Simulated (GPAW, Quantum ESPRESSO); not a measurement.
The O K edge of atom 3 in KClO3 (R3m), with 1 Cl at 1.51 Å (terminal, site symmetry m), was computed in 2 ways: full core hole (charged cell) and no core hole. Program and functional: Quantum ESPRESSO XSpectra, LDA, Lorentzian half width 0.3 eV up to 4 eV, rising linearly to 2.5 eV at 25 eV; cells of 5 and 10 atoms (the run without a hole in the smaller).

Each run is counted from its own lowest empty level or Fermi level and scaled to a mean of 1 over its first 20 eV. (XSpectra's own axis starts at xe0, in the gap; it has been shifted.)

```csv
E (eV),run 1,run 2
-2.0,0.15,0.09
-1.4,0.27,0.14
-0.8,0.59,0.24
-0.2,2.46,0.65
0.4,4.39,2.38
1.0,2.39,2.64
1.6,2.20,2.94
2.2,0.90,2.10
2.8,0.53,1.06
3.4,0.60,0.95
4.0,0.63,1.01
4.6,0.69,1.10
5.2,0.79,1.13
5.8,0.92,0.88
6.4,0.93,0.80
7.0,0.99,0.81
7.6,0.91,0.81
8.2,0.86,0.78
8.8,0.89,0.81
9.4,0.92,0.88
10.0,0.91,0.90
10.6,0.93,0.87
11.2,0.92,0.82
11.8,0.87,0.75
12.4,0.81,0.70
13.0,0.75,0.66
13.6,0.70,0.64
14.2,0.66,0.64
14.8,0.65,0.64
15.4,0.66,0.64
16.0,0.67,0.65
16.6,0.70,0.66
17.2,0.73,0.68
17.8,0.76,0.69
18.4,0.78,0.70
19.0,0.79,0.70
19.6,0.80,0.70
20.2,0.79,0.70
20.8,0.78,0.69
21.4,0.76,0.68
22.0,0.75,0.66
22.6,0.73,0.64
23.2,0.71,0.62
23.8,0.69,0.59
24.4,0.66,0.58
25.0,0.64,0.56
25.6,0.62,0.55
26.2,0.60,0.54
26.8,0.59,0.53
27.4,0.58,0.52
28.0,0.57,0.52
28.6,0.57,0.51
29.2,0.56,0.50
29.8,0.56,0.49
30.4,0.55,0.48
31.0,0.54,0.47
31.6,0.54,0.46
```

Which run is which?

Run 1: full core hole (charged cell) (area from −2 to 6 eV 10.5, main maxima 0.2 eV (5.79), 1.2 eV (2.69), 7.1 eV (0.99) and 19.5 eV (0.80)). Run 2: no core hole (area from −2 to 6 eV 10.2, main maxima 0.5 eV (2.70), 1.6 eV (2.95), 4.9 eV (1.16) and 9.9 eV (0.90)). With each curve scaled to its own mean, the area from −2 to 6 eV with the hole is 10.5 against 10.2, and the centre of weight from −1 to 20 eV moves by -0.2 eV (first and strongest maxima below 20 eV: 0.5 eV (2.70), 1.6 eV (2.95) and 4.9 eV (1.16) without the hole, 0.2 eV (5.79), 1.2 eV (2.69) and 7.1 eV (0.99) with it); the shape changes all the same, by 56 % r.m.s.

Wall times in the study that this comes from, which may hold more runs than are used here (LDA, KClO3), on shared hosts:

| program | run | atoms | k-mesh | cutoff | spectrum's k-mesh | empty bands | core hole | hardware | wall time |
| --- | --- | --- | --- | --- | --- | --- | --- | --- | --- |
| Quantum ESPRESSO's pw.x | SCF | 5 | 6×6×6 | 50 Ry | – | – | – | 4 MPI ranks of Arm Neoverse N1 | 49 s |
| Quantum ESPRESSO's xspectra.x | absorption spectrum | 5 | 5×5×5 | 50 Ry | – | – | – | 4 MPI ranks of Arm Neoverse N1 | 2.2 min |
| Quantum ESPRESSO's xspectra.x | a stored spectrum broadened anew | 5 | 5×5×5 | 50 Ry | – | – | – | 1 thread of Arm Neoverse N1 | 7.3 s |
| Quantum ESPRESSO's pw.x | SCF | 10 | 4×4×4 | 50 Ry | – | – | – | 4 MPI ranks of Arm Neoverse N1 | 93 s |
| Quantum ESPRESSO's ld1.x | pseudopotential | 10 | – | – | – | – | FCH | 1 thread of Arm Neoverse N1 | 0.69 s |
| Quantum ESPRESSO's pw.x | SCF | 10 | 4×4×4 | 50 Ry | – | – | FCH | 4 MPI ranks of Arm Neoverse N1 | 1.7 min |
| Quantum ESPRESSO's xspectra.x | absorption spectrum | 10 | 5×5×5 | 50 Ry | – | – | FCH | 4 MPI ranks of Arm Neoverse N1 | 7.6 min |
| Quantum ESPRESSO's xspectra.x | a stored spectrum broadened anew | 10 | 5×5×5 | 50 Ry | – | – | FCH | 1 thread of Arm Neoverse N1 | 7.3 s |
| Quantum ESPRESSO's pw.x | SCF | 10 | 4×4×4 | 50 Ry | – | – | XCH | 4 MPI ranks of Arm Neoverse N1 | 1.7 min |

Each time is that of one step. Some steps read the files of earlier runs, which need not all be listed here.

[Banner, clock and machine lines of the logs are left out without a mark of their own.]

[Logs are printed without paths, hosts, clocks, repeated set-up lines and the standing remarks that a program may print on its own settings, such as how far it seeks lower states.]

[Hosts, paths, dates, database ids (printed as entryN), source tags and the programs' standing remarks are cut or masked in the printed files.]

[Lists of maxima count a maximum above −3 eV only where it reaches 4 % of the highest in the window and stands out from its surroundings by 2 % of it (1.5 % where it reaches 55 %); shoulders and weaker maxima are passed over, and of the rest the first, up to two pre-edge ones and the few strongest are named.]

[This study's Quantum ESPRESSO runs used version 7.5.]
